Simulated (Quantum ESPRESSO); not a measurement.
# Magnetic state of FeBO3 from several starts, part 3 of 3

Does FeBO3 prefer parallel or opposed moments?

Quantum ESPRESSO 7.5; PBEsol with U = 4.5 eV on Fe d (ortho-atomic projectors); plane waves with GBRV 1.5 PBEsol potentials, no spin-orbit coupling.

So far, absolute magnetization (μB): step 2 (run 1, typed as ferro ++) 10.0; step 3 (run 2 (antiferro +−)) 8.96; step 5 (the lowest state again, with its states saved) 8.96.

### 6. Projections on atomic orbitals

Level of this step: PBEsol with U = 4.5 eV on Fe d (ortho-atomic projectors); plane waves with GBRV 1.5 PBEsol potentials, no spin-orbit coupling, projections on orthogonalised atomic orbitals (Quantum ESPRESSO).

projwfc.x projects the saved states on orthogonalised atomic orbitals of the pseudopotential files.

The program printed:

```text
[banner, memory and clock lines left out]
Program PROJWFC v.7.5 starts

     [... lines left out ...]
     IMPORTANT: XC functional enforced from input :
     Exchange-correlation= PBESOL
                           (   1   4  10   8   0   0   0)
     Any further DFT definition will be discarded
     Please, verify this is what you really want

     G-vector sticks info

     Check: negative core charge=   -0.000027

     Gaussian broadening (read from input): ngauss,degauss=   0    0.010000

     Calling projwave ....

  Problem Sizes
  natomwfc =           58
  nbnd     =           54
  nkstot   =           80
  npwx     =         2617
  nkb      =          130

     Atomic states used for projection
     (read from pseudopotential files):

     state #   1: atom   1 (Fe1), wfc  1 (l=0 m= 1)
     state #   2: atom   1 (Fe1), wfc  2 (l=1 m= 1)
     state #   3: atom   1 (Fe1), wfc  2 (l=1 m= 2)
     state #   4: atom   1 (Fe1), wfc  2 (l=1 m= 3)
     state #   5: atom   1 (Fe1), wfc  3 (l=2 m= 1)
     state #   6: atom   1 (Fe1), wfc  3 (l=2 m= 2)
     state #   7: atom   1 (Fe1), wfc  3 (l=2 m= 3)
     state #   8: atom   1 (Fe1), wfc  3 (l=2 m= 4)
     state #   9: atom   1 (Fe1), wfc  3 (l=2 m= 5)
     state #  10: atom   1 (Fe1), wfc  4 (l=0 m= 1)
     state #  11: atom   1 (Fe1), wfc  5 (l=1 m= 1)
     state #  12: atom   1 (Fe1), wfc  5 (l=1 m= 2)
     state #  13: atom   1 (Fe1), wfc  5 (l=1 m= 3)
     state #  14: atom   2 (Fe2), wfc  1 (l=0 m= 1)
     state #  15: atom   2 (Fe2), wfc  2 (l=1 m= 1)
     state #  16: atom   2 (Fe2), wfc  2 (l=1 m= 2)
     state #  17: atom   2 (Fe2), wfc  2 (l=1 m= 3)
     state #  18: atom   2 (Fe2), wfc  3 (l=2 m= 1)
     state #  19: atom   2 (Fe2), wfc  3 (l=2 m= 2)
     state #  20: atom   2 (Fe2), wfc  3 (l=2 m= 3)
     state #  21: atom   2 (Fe2), wfc  3 (l=2 m= 4)
     state #  22: atom   2 (Fe2), wfc  3 (l=2 m= 5)
     state #  23: atom   2 (Fe2), wfc  4 (l=0 m= 1)
     state #  24: atom   2 (Fe2), wfc  5 (l=1 m= 1)
     state #  25: atom   2 (Fe2), wfc  5 (l=1 m= 2)
     state #  26: atom   2 (Fe2), wfc  5 (l=1 m= 3)
     state #  27: atom   3 (B  ), wfc  1 (l=0 m= 1)
     state #  28: atom   3 (B  ), wfc  2 (l=1 m= 1)
     state #  29: atom   3 (B  ), wfc  2 (l=1 m= 2)
     state #  30: atom   3 (B  ), wfc  2 (l=1 m= 3)
     state #  31: atom   4 (B  ), wfc  1 (l=0 m= 1)
     state #  32: atom   4 (B  ), wfc  2 (l=1 m= 1)
     state #  33: atom   4 (B  ), wfc  2 (l=1 m= 2)
     state #  34: atom   4 (B  ), wfc  2 (l=1 m= 3)
     state #  35: atom   5 (O  ), wfc  1 (l=0 m= 1)
     state #  36: atom   5 (O  ), wfc  2 (l=1 m= 1)
     state #  37: atom   5 (O  ), wfc  2 (l=1 m= 2)
     state #  38: atom   5 (O  ), wfc  2 (l=1 m= 3)
     state #  39: atom   6 (O  ), wfc  1 (l=0 m= 1)
     state #  40: atom   6 (O  ), wfc  2 (l=1 m= 1)
     state #  41: atom   6 (O  ), wfc  2 (l=1 m= 2)
     state #  42: atom   6 (O  ), wfc  2 (l=1 m= 3)
     state #  43: atom   7 (O  ), wfc  1 (l=0 m= 1)
     state #  44: atom   7 (O  ), wfc  2 (l=1 m= 1)
     state #  45: atom   7 (O  ), wfc  2 (l=1 m= 2)
     state #  46: atom   7 (O  ), wfc  2 (l=1 m= 3)
     state #  47: atom   8 (O  ), wfc  1 (l=0 m= 1)
     state #  48: atom   8 (O  ), wfc  2 (l=1 m= 1)
     state #  49: atom   8 (O  ), wfc  2 (l=1 m= 2)
     state #  50: atom   8 (O  ), wfc  2 (l=1 m= 3)
     state #  51: atom   9 (O  ), wfc  1 (l=0 m= 1)
     state #  52: atom   9 (O  ), wfc  2 (l=1 m= 1)
     state #  53: atom   9 (O  ), wfc  2 (l=1 m= 2)
     state #  54: atom   9 (O  ), wfc  2 (l=1 m= 3)
     state #  55: atom  10 (O  ), wfc  1 (l=0 m= 1)
     state #  56: atom  10 (O  ), wfc  2 (l=1 m= 1)
     state #  57: atom  10 (O  ), wfc  2 (l=1 m= 2)
     state #  58: atom  10 (O  ), wfc  2 (l=1 m= 3)

 [... projections of the bands left out ...]

Lowdin Charges:

     Atom #   1: total charge =  15.1768, s =  2.4490, p =  7.0769, d =  5.6509,
                 spin up      =   9.7611, s =  1.2356,
[...]
spin up      =   1.2059, p =  0.9167, pz=  0.2617, px=  0.3275, py=  0.3275,
                 spin up      =   1.2059, d =  0.0000, dz2=  0.0000, dxz=  0.0000, dyz=  0.0000, dx2-y2=  0.0000, dxy=  0.0000,
                 spin down    =   1.2059, s =  0.2892,
                 spin down    =   1.2059, p =  0.9167, pz=  0.2617, px=  0.3275, py=  0.3275,
                 spin down    =   1.2059, d =  0.0000, dz2=  0.0000, dxz=  0.0000, dyz=  0.0000, dx2-y2=  0.0000, dxy=  0.0000,
                 polarization =   0.0000, s =  0.0000, p =  0.0000, d =  0.0000,
     Atom #   5: total charge =   6.4261, s =  1.5592, p =  4.8669, d =  0.0000,
                 spin up      =   3.2131, s =  0.7796,
                 spin up      =   3.2131, p =  2.4335, pz=  0.8194, px=  0.7738, py=  0.8403,
                 spin up      =   3.2131, d =  0.0000, dz2=  0.0000, dxz=  0.0000, dyz=  0.0000, dx2-y2=  0.0000, dxy=  0.0000,
                 spin down    =   3.2131, s =  0.7796,
                 spin down    =   3.2131, p =  2.4334, pz=  0.8194, px=  0.7738, py=  0.8403,
                 spin down    =   3.2131, d =  0.0000, dz2=  0.0000, dxz=  0.0000, dyz=  0.0000, dx2-y2=  0.0000, dxy=  0.0000,
                 polarization =   0.0000, s = -0.0000, p =  0.0000, d =  0.0000,
     Atom #   6: total charge =   6.4261, s =  1.5592, p =  4.8669, d =  0.0000,
                 spin up      =   3.2131, s =  0.7796,
                 spin up      =   3.2131, p =  2.4335, pz=  0.8194, px=  0.8334, py=  0.7807,
                 spin up      =   3.2131, d =  0.0000, dz2=  0.0000, dxz=  0.0000, dyz=  0.0000, dx2-y2=  0.0000, dxy=  0.0000,
                 spin down    =   3.2131, s =  0.7796,
                 spin down    =   3.2131, p =  2.4334, pz=  0.8194, px=  0.8139, py=  0.8001,
                 spin down    =   3.2131, d =  0.0000, dz2=  0.0000, dxz=  0.0000, dyz=  0.0000, dx2-y2=  0.0000, dxy=  0.0000,
                 polarization =   0.0000, s = -0.0000, p =  0.0000, d =  0.0000,
     Atom #   7: total charge =   6.4261, s =  1.5592, p =  4.8669, d =  0.0000,
                 spin up      =   3.2131, s =  0.7796,
                 spin up      =   3.2131, p =  2.4335, pz=  0.8194, px=  0.8139, py=  0.8001,
                 spin up      =   3.2131, d =  0.0000, dz2=  0.0000, dxz=  0.0000, dyz=  0.0000, dx2-y2=  0.0000, dxy=  0.0000,
                 spin down    =   3.2131, s =  0.7796,
                 spin down    =   3.2131, p =  2.4334, pz=  0.8194, px=  0.8334, py=  0.7807,
                 spin down    =   3.2131, d =  0.0000, dz2=  0.0000, dxz=  0.0000, dyz=  0.0000, dx2-y2=  0.0000, dxy=  0.0000,
                 polarization =   0.0000, s = -0.0000, p =  0.0000, d =  0.0000,
     Atom #   8: total charge =   6.4261, s =  1.5592, p =  4.8669, d =  0.0000,
                 spin up      =   3.2131, s =  0.7796,
                 spin up      =   3.2131, p =  2.4335, pz=  0.8194, px=  0.7738, py=  0.8403,
                 spin up      =   3.2131, d =  0.0000, dz2=  0.0000, dxz=  0.0000, dyz=  0.0000, dx2-y2=  0.0000, dxy=  0.0000,
                 spin down    =   3.2131, s =  0.7796,
                 spin down    =   3.2131, p =  2.4334, pz=  0.8194, px=  0.7738, py=  0.8403,
                 spin down    =   3.2131, d =  0.0000, dz2=  0.0000, dxz=  0.0000, dyz=  0.0000, dx2-y2=  0.0000, dxy=  0.0000,
                 polarization =   0.0000, s = -0.0000, p =  0.0000, d =  0.0000,
     Atom #   9: total charge =   6.4261, s =  1.5592, p =  4.8669, d =  0.0000,
                 spin up      =   3.2131, s =  0.7796,
                 spin up      =   3.2131, p =  2.4335, pz=  0.8194, px=  0.8334, py=  0.7807,
                 spin up      =   3.2131, d =  0.0000, dz2=  0.0000, dxz=  0.0000, dyz=  0.0000, dx2-y2=  0.0000, dxy=  0.0000,
                 spin down    =   3.2131, s =  0.7796,
                 spin down    =   3.2131, p =  2.4334, pz=  0.8194, px=  0.8139, py=  0.8001,
                 spin down    =   3.2131, d =  0.0000, dz2=  0.0000, dxz=  0.0000, dyz=  0.0000, dx2-y2=  0.0000, dxy=  0.0000,
                 polarization =   0.0000, s = -0.0000, p =  0.0000, d =  0.0000,
     Atom #  10: total charge =   6.4261, s =  1.5592, p =  4.8669, d =  0.0000,
                 spin up      =   3.2131, s =  0.7796,
                 spin up      =   3.2131, p =  2.4335, pz=  0.8194, px=  0.8139, py=  0.8001,
                 spin up      =   3.2131, d =  0.0000, dz2=  0.0000, dxz=  0.0000, dyz=  0.0000, dx2-y2=  0.0000, dxy=  0.0000,
                 spin down    =   3.2131, s =  0.7796,
                 spin down    =   3.2131, p =  2.4334, pz=  0.8194, px=  0.8334, py=  0.7807,
                 spin down    =   3.2131, d =  0.0000, dz2=  0.0000, dxz=  0.0000, dyz=  0.0000, dx2-y2=  0.0000, dxy=  0.0000,
                 polarization =   0.0000, s = -0.0000, p =  0.0000, d =  0.0000,
     Spilling Parameter:   0.0036
```

It took 3.3 s on 4 MPI ranks of Intel Xeon Platinum 8488C (Sapphire Rapids), shared host; peak memory 0.41 GiB.

| atom | moment in the sphere (μB) | Löwdin moment (μB) | Löwdin charge (e) |
| --- | --- | --- | --- |
| Fe1 | 4.014 | 4.345 | 15.177 |
| Fe2 | -4.014 | -4.345 | 15.177 |
| B3 | 0.000 | 0.000 | 2.412 |
| B4 | 0.000 | 0.000 | 2.412 |
| O5 | 0.000 | 0.000 | 6.426 |
| O6 | 0.000 | 0.000 | 6.426 |
| O7 | 0.000 | 0.000 | 6.426 |
| O8 | 0.000 | 0.000 | 6.426 |
| O9 | 0.000 | 0.000 | 6.426 |
| O10 | 0.000 | 0.000 | 6.426 |

### 7. Occupations of the corrected shells in the lowest state

Occupations of the Hubbard shells:

| block | type | shell | spin | electrons | occupation numbers |
| --- | --- | --- | --- | --- | --- |
| 1 | Fe1 | 3d | up | 4.978 | 0.993 0.993 0.997 0.997 0.997 |
| 1 | Fe1 | 3d | down | 0.6735 | 0.059 0.059 0.083 0.237 0.237 |
| 2 | Fe2 | 3d | up | 0.6735 | 0.059 0.059 0.083 0.237 0.237 |
| 2 | Fe2 | 3d | down | 4.978 | 0.993 0.993 0.997 0.997 0.997 |

### 8. What came out

* lowest state found: antiferromagnetic (from antiferro +-)
* largest site moment: 4.01 μB
* next state with moments: ferromagnetic, 125 meV a seeded atom higher

In words: The largest moment reads 4.01 μB in the sphere and 4.35 μB by Löwdin projection; a site moment hangs on how space is shared out. Only these 2 starts were compared; other wavevectors, canted and longer-period orders were not.

[Logs and program files are shortened in this print: banners, set-up blocks, solver, clock and traceback lines can be left out without a mark of their own.]

[Logs are printed without paths, hosts, clocks, repeated set-up lines and the standing remarks that a program may print on its own settings, such as how far it seeks lower states.]

[Hosts, paths, dates, database ids (printed as entryN), source tags and the programs' standing remarks are cut or masked in the printed files.]

[Where a cell is said to come from a database of computed structures, the database is the Materials Project.]
